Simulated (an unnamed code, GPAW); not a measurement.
# Optical spectrum of Au3IO (model structure), level by level, part 2 of 2

Settings are changed, step by step, from a base run on Au3IO (model structure). The structure is a model built here, which may or may not match a known phase. It was built so: All Ag replaced by Au and S replaced by O in the R3 structure of Ag3SI. The cell is first relaxed with the unnamed code.

GPAW 26.7.0; DFT, PBE, plane-wave PAW (GPAW data sets), scalar-relativistic, RPA, optical limit.

So far, electronic dielectric constant ε∞, mean over x, y and z (by symmetry where fewer were run): step 5 (dielectric function, RPA) 7.59.

**8. Bootstrap kernel with scissors of 0.5 eV**

The bootstrap kernel takes its long-range strength from the dielectric function itself, with no typed parameter.

This step: DFT, PBE, plane-wave PAW (GPAW data sets), scalar-relativistic, linear-response TDDFT with the bootstrap kernel, optical limit (GPAW 26.7.0).

File df.py:

```python
from gpaw.response.df import DielectricFunction

df = DielectricFunction('full.gpw', frequencies={'type': 'nonlinear', 'domega0': 0.03, 'omega2': 8},
                        ecut=30,
                        eta=0.05,
                        nbands=47,
                        eshift=0.5,
                        txt='df.txt')
for direction in ['x']:
    df.get_dielectric_function(xc='Bootstrap', direction=direction, filename=f'df_{direction}.csv')
```

Launch:

```bash
> OMP_NUM_THREADS=1 python df.py
```

Numbers of over 12 decimals in the logs are rounded to 6 here.

The program printed:

```text
Using integrator: PointIntegrator
NonLinearFrequencyDescriptor(from 0.000 to 37.778 eV, 427 points)
Nonperiodic BCs:  [False False False]
Using integrator: PointIntegrator
NonLinearFrequencyDescriptor(from 0.000 to 37.778 eV, 427 points)
Nonperiodic BCs:  [False False False]

Calculating chi0 body with:
    Ground state adapter containing:
    Number of spins: 1
    Number of kpoints: 216
    Number of irreducible kpoints: 112
    Number of completely occupied states: 23
    Number of partially occupied states: 23

    Linear response parametrization:
    q_c: [0.0, 0.0, 0.0]
[...]
Calculating chi0 optical extensions with:
    Ground state adapter containing:
    Number of spins: 1
    Number of kpoints: 216
    Number of irreducible kpoints: 112
    Number of completely occupied states: 23
    Number of partially occupied states: 23

    Linear response parametrization:
    Number of frequency points: 427
    Planewave cutoff: 30.0
    Number of bands: 47
    Number of planewaves: 45
    Broadening (eta): 0.05
Integrating chi0 head and wings.

Symmetries of q_c:
    Direct symmetries (Uq -> q): 1
    Indirect symmetries (TUq -> q): 1
In total 2 allowed symmetries.

112 groups of equivalent kpoints. 48.148148% reduction.

Integral kind: spectral function wings
```

This step gave:

| Property | Result |
| --- | --- |
| electronic dielectric constant ε∞ along x | 7.933 |

The Im ε has structure finer than the step of the table below, so its rows give means over 0.5 eV, whole bins alone (the curve runs from 0 to 13.7 eV). Peaks (eV: height): base run 1.95: 4.60, 2.36: 5.42, 3.14: 13.0, 3.89: 11.7, 4.52: 9.70, 6.33: 5.66; bootstrap kernel with scissors of 0.5 eV 2.43: 6.62, 2.86: 7.74, 3.59: 18.2, 4.38: 12.6.

The runs together. Im ε against photon energy; means over each step:

```csv
photon energy (eV),base run,bootstrap kernel with scissors of 0.5 eV
0.5,0.0310,0.0235
1.0,0.0854,0.0561
1.5,0.579,0.126
2.0,3.09,0.848
2.5,4.63,4.49
3.0,8.25,6.57
3.5,9.39,11.7
4.0,9.85,11.1
4.5,8.73,10.4
5.0,7.25,8.75
5.5,5.40,6.84
6.0,4.56,5.05
6.5,4.59,4.39
7.0,3.65,4.33
7.5,3.99,3.47
8.0,3.56,3.81
8.5,2.43,3.30
9.0,2.25,2.26
9.5,1.71,2.12
10.0,1.53,1.61
10.5,1.42,1.46
11.0,1.39,1.37
11.5,1.36,1.35
12.0,1.27,1.32
12.5,1.33,1.24
13.0,1.14,1.29
```

ε∞ along x goes from 7.89 to 7.93. Kernel and scissors change together here, so their effects are mixed.

**9. Long-range kernel, α = 0.5 with scissors of 1 eV**

The long-range kernel −α/q² adds an attraction of electron and hole with one typed parameter; it suits continuum excitons, not bound series.

This step: DFT, PBE, plane-wave PAW (GPAW data sets), scalar-relativistic, linear-response TDDFT with the long-range kernel, α = 0.5, optical limit (GPAW 26.7.0).

File df.py:

```python
from gpaw.response.df import DielectricFunction

df = DielectricFunction('full.gpw', frequencies={'type': 'nonlinear', 'domega0': 0.03, 'omega2': 8},
                        ecut=30,
                        eta=0.05,
                        nbands=47,
                        eshift=1,
                        txt='df.txt')
for direction in ['x']:
    df.get_dielectric_function(xc='LR0.5', direction=direction, filename=f'df_{direction}.csv')
```

Launch:

```bash
> OMP_NUM_THREADS=1 python df.py
```

The program printed:

```text
Using integrator: PointIntegrator
NonLinearFrequencyDescriptor(from 0.000 to 37.778 eV, 427 points)
Nonperiodic BCs:  [False False False]
Using integrator: PointIntegrator
NonLinearFrequencyDescriptor(from 0.000 to 37.778 eV, 427 points)
Nonperiodic BCs:  [False False False]

Calculating chi0 body with:
    Ground state adapter containing:
    Number of spins: 1
    Number of kpoints: 216
    Number of irreducible kpoints: 112
    Number of completely occupied states: 23
    Number of partially occupied states: 23

    Linear response parametrization:
    q_c: [0.0, 0.0, 0.0]
[...]
Calculating chi0 optical extensions with:
    Ground state adapter containing:
    Number of spins: 1
    Number of kpoints: 216
    Number of irreducible kpoints: 112
    Number of completely occupied states: 23
    Number of partially occupied states: 23

    Linear response parametrization:
    Number of frequency points: 427
    Planewave cutoff: 30.0
    Number of bands: 47
    Number of planewaves: 45
    Broadening (eta): 0.05
Integrating chi0 head and wings.

Symmetries of q_c:
    Direct symmetries (Uq -> q): 1
    Indirect symmetries (TUq -> q): 1
In total 2 allowed symmetries.

112 groups of equivalent kpoints. 48.148148% reduction.

Integral kind: spectral function wings
```

Numbers from this step:

| Quantity | Value |
| --- | --- |
| electronic dielectric constant ε∞ along x | 8.144 |

The Im ε has structure finer than the step of the table below, so its rows give means over 0.5 eV, whole bins alone (the curve runs from 0 to 13.7 eV). Peaks (eV: height): base run 1.95: 4.60, 2.36: 5.42, 3.14: 13.0, 3.89: 11.7, 4.52: 9.70, 6.33: 5.66; long-range kernel, α = 0.5 with scissors of 1 eV 2.90: 10.3, 3.30: 12.3, 4.07: 23.3.

The runs together. The Im ε by photon energy; means over each step:

```csv
photon energy (eV),base run,"long-range kernel, α = 0.5 with scissors of 1 eV"
0.5,0.0310,0.0203
1.0,0.0854,0.0459
1.5,0.579,0.0879
2.0,3.09,0.191
2.5,4.63,1.42
3.0,8.25,7.24
3.5,9.39,9.99
4.0,9.85,16.4
4.5,8.73,12.0
5.0,7.25,10.1
5.5,5.40,8.16
6.0,4.56,6.14
6.5,4.59,4.55
7.0,3.65,4.11
7.5,3.99,3.96
8.0,3.56,3.24
8.5,2.43,3.55
9.0,2.25,2.99
9.5,1.71,2.08
10.0,1.53,1.96
10.5,1.42,1.50
11.0,1.39,1.38
11.5,1.36,1.31
12.0,1.27,1.29
12.5,1.33,1.26
13.0,1.14,1.20
```

ε∞ along x goes from 7.89 to 8.14. Kernel and scissors change together here, so their effects are mixed.

**10. Coarser mesh, 4×4×4**

The spectrum is a sum over the zone, so the mesh is the first thing to converge.

This step: DFT, PBE, plane-wave PAW (GPAW data sets), scalar-relativistic, bands at fixed density (GPAW 26.7.0).

File nscf.py:

```python
from ase.dft.bandgap import bandgap
from gpaw import GPAW, FermiDirac

calc = GPAW('gs.gpw').fixed_density(kpts={'size': (4, 4, 4), 'gamma': True}, nbands=53, convergence={'bands': 47},
                                    occupations=FermiDirac(0.001), txt='nscf.txt')
print('gap (eV)', bandgap(calc, output=None)[0])
print('direct gap (eV)', bandgap(calc, direct=True, output=None)[0])
calc.write('full.gpw', mode='all')
```

Launch:

```bash
> OMP_NUM_THREADS=1 python nscf.py
```

The program printed:

```text
Diagonalizing LCAO Hamiltonian
Converting LCAO to pw mode
convergence criteria:
- Maximum integral of absolute [eigenst]ate change: 4e-08 eV^2 / valence electron
maximum number of iterations: 150

SCF iterations
|iter     |      energy | eigst |  dens |
|iter:   1||             | +2.72 |       |
|iter:   2||             | +1.62 |       |
|iter:   3||             | +0.68 |       |
[...]
|iter:  12||             | -6.23 |       |
|iter:  13||             | -6.84 |       |
|iter:  14||             | -7.47c|       |
SCF steps: 14
  __  _  _
 | _ |_)|_||  |
 |__||  | ||/\| - 26.7.0

Versions:
  Python: 3.12.14
  ASE:    3.29.0
  Numpy:  2.5.5
  Scipy:  1.18.1
  Libxc:  7.0.0

Input parameters:
  mode=PW(ecut=400.0),
  convergence={'bands': 47},
  gpts=array([24, 24, 24]),
  kpts=MonkhorstPack(size=(4, 4, 4), gamma=True),
  maxiter=150,
  nbands=53,
  occupations=Occupations(name='fermi-dirac', width=0.001, fixmagmom=False),
  parallel={},
  xc=XC(name='PBE')

--- standard output ---
gap (eV) 1.301819
direct gap (eV) 1.362188
```

Against step 4 (now k-mesh 4×4×4), the gap on the k-mesh stays at 1.30 eV.

**11. Dielectric function on the coarser mesh, 4×4×4**

This step: DFT, PBE, plane-wave PAW (GPAW data sets), scalar-relativistic, RPA, optical limit (GPAW 26.7.0).

File df.py:

```python
from gpaw.response.df import DielectricFunction

df = DielectricFunction('full.gpw', frequencies={'type': 'nonlinear', 'domega0': 0.03, 'omega2': 8},
                        ecut=30,
                        eta=0.05,
                        nbands=47,
                        txt='df.txt')
for direction in ['x']:
    df.get_dielectric_function(xc='RPA', direction=direction, filename=f'df_{direction}.csv')
```

Launch:

```bash
> OMP_NUM_THREADS=1 python df.py
```

The program printed:

```text
Using integrator: PointIntegrator
NonLinearFrequencyDescriptor(from 0.000 to 37.778 eV, 427 points)
Nonperiodic BCs:  [False False False]
Using integrator: PointIntegrator
NonLinearFrequencyDescriptor(from 0.000 to 37.778 eV, 427 points)
Nonperiodic BCs:  [False False False]

Calculating chi0 body with:
    Ground state adapter containing:
    Number of spins: 1
    Number of kpoints: 64
    Number of irreducible kpoints: 36
    Number of completely occupied states: 23
    Number of partially occupied states: 23

    Linear response parametrization:
    q_c: [0.0, 0.0, 0.0]
[...]
Calculating chi0 optical extensions with:
    Ground state adapter containing:
    Number of spins: 1
    Number of kpoints: 64
    Number of irreducible kpoints: 36
    Number of completely occupied states: 23
    Number of partially occupied states: 23

    Linear response parametrization:
    Number of frequency points: 427
    Planewave cutoff: 30.0
    Number of bands: 47
    Number of planewaves: 45
    Broadening (eta): 0.05
Integrating chi0 head and wings.

Symmetries of q_c:
    Direct symmetries (Uq -> q): 1
    Indirect symmetries (TUq -> q): 1
In total 2 allowed symmetries.

36 groups of equivalent kpoints. 43.75% reduction.

Integral kind: spectral function wings
```

Read-outs, printed or worked out from the files:

| Item | Value |
| --- | --- |
| electronic dielectric constant ε∞ along x | 7.889 |

The sum runs over mesh points 0.32 Å⁻¹ apart with no interpolation, so peaks are partly noise of the mesh, and static values can be far off.

The Im ε has structure finer than the step of the table below, so its rows give means over 0.25 eV, whole bins alone (the curve runs from 0 to 13.7 eV). Peaks (eV: height): base run 1.949: 4.60, 2.356: 5.42, 3.139: 13.0, 3.893: 11.7, 4.516: 9.70, 6.334: 5.66; dielectric function on the coarser mesh, 4×4×4 2.318: 12.3, 3.179: 11.3, 4.024: 11.7, 4.516: 11.1, 6.125: 5.87, 6.710: 6.1.

The runs together. Im ε against photon energy; means over each step:

```csv
photon energy (eV),base run,"dielectric function on the coarser mesh, 4×4×4"
0.25,0.0143,0.0143
0.50,0.0304,0.0305
0.75,0.0509,0.0511
1.00,0.0819,0.0829
1.25,0.147,0.157
1.50,0.574,0.935
1.75,1.77,0.996
2.00,3.58,2.00
2.25,3.62,8.04
2.50,4.77,3.36
2.75,4.18,3.86
3.00,8.76,8.33
3.25,10.4,9.42
3.50,9.41,8.85
3.75,9.80,10.1
4.00,10.1,10.7
4.25,8.54,10.3
4.50,9.19,9.36
4.75,8.20,7.61
5.00,6.95,6.51
5.25,6.74,6.13
5.50,5.09,4.59
5.75,5.05,4.74
6.00,4.07,4.89
6.25,5.34,4.83
6.50,4.29,4.03
6.75,4.15,5.31
7.00,3.47,3.37
7.25,3.71,4.07
7.50,4.13,4.03
7.75,3.87,3.54
8.00,3.62,3.37
8.25,2.89,2.95
8.50,2.32,2.33
8.75,2.40,2.61
9.00,2.19,2.19
9.25,2.14,1.65
9.50,1.63,1.73
9.75,1.55,1.78
10.00,1.54,1.59
10.25,1.47,1.45
10.50,1.40,1.28
10.75,1.40,1.49
11.00,1.43,1.43
11.25,1.34,1.41
11.50,1.42,1.18
11.75,1.25,1.34
12.00,1.26,1.37
12.25,1.38,1.32
12.50,1.35,1.54
12.75,1.14,1.26
13.00,1.17,1.08
13.25,1.11,1.10
13.50,1.17,1.20
```

ε∞ along x stays at 7.89.

**12. Result**

Missteps, static runs and runs along another axis are left out of this table.

The series side by side:

```csv
no.,run,electronic dielectric constant ε∞ along x
1,"dielectric function, RPA",7.889
2,ALDA kernel,8.090
3,bootstrap kernel with scissors of 0.5 eV,7.933
4,"long-range kernel, α = 0.5 with scissors of 1 eV",8.144
5,"dielectric function on the coarser mesh, 4×4×4",7.889
```

**13. Outcome**

```yaml
electronic_dielectric_constant_eps_infinity_mean_over_x_y_and_z_by_symmetry_where_fewer_were_run_rpa: 7.59
```

In words: ε∞ moves most in “long-range kernel, α = 0.5 with scissors of 1 eV, E ∥ x” (+3 %), “ALDA kernel, E ∥ x” (+3 %) and “local-field cutoff, 130 eV, E ∥ z” (-2 %). It changes by under 1 % in “bootstrap kernel with scissors of 0.5 eV, E ∥ x” and “dielectric function on the coarser mesh, 4×4×4, E ∥ x”. On the mesh the gap is 1.30 eV and the least direct gap 1.36 eV, so on this mesh the band edges lie at different points. Across the runs of step 12 the electronic dielectric constant ε∞ along x runs from 7.89 (dielectric function on the coarser mesh, 4×4×4) to 8.14 (long-range kernel, α = 0.5 with scissors of 1 eV). In the base spectrum excitons and phonon-assisted transitions are missing; PBE gaps are as a rule too small, which pulls the onset down and ε∞ up. Long-range and bootstrap kernels model the attraction of electron and hole only roughly. Spin-orbit coupling is left out although heavy atoms are present. The curves end at 14 eV, about where the summed bands run out. The cell grew by 37 % in the relaxation, which can come from the guessed start or, where layers or molecules are weakly bound, from the missing dispersion term; a larger cell lowers ε. In this version of GPAW the matrix elements of the optical limit are incomplete, which can lower ε − 1 by up to a tenth where first-row anions or d states rule, and shift it by more in d metals. In the base run the sum runs over mesh points 0.21 Å⁻¹ apart with no interpolation, so peaks are partly noise of the mesh and static values carry its error. Besides steps told in other documents, this task had 1 run with a known fault of program or setting; those not told in a step above aren't shown.

[Machine, clock and banner lines and Python warnings are left out of the logs.]

[Logs are printed without paths, hosts, clocks, repeated set-up lines and the standing remarks that a program may print on its own settings, such as how far it seeks lower states.]

[Hosts, paths, dates, database ids (printed as entryN), source tags and the programs' standing remarks are cut or masked in the printed files.]
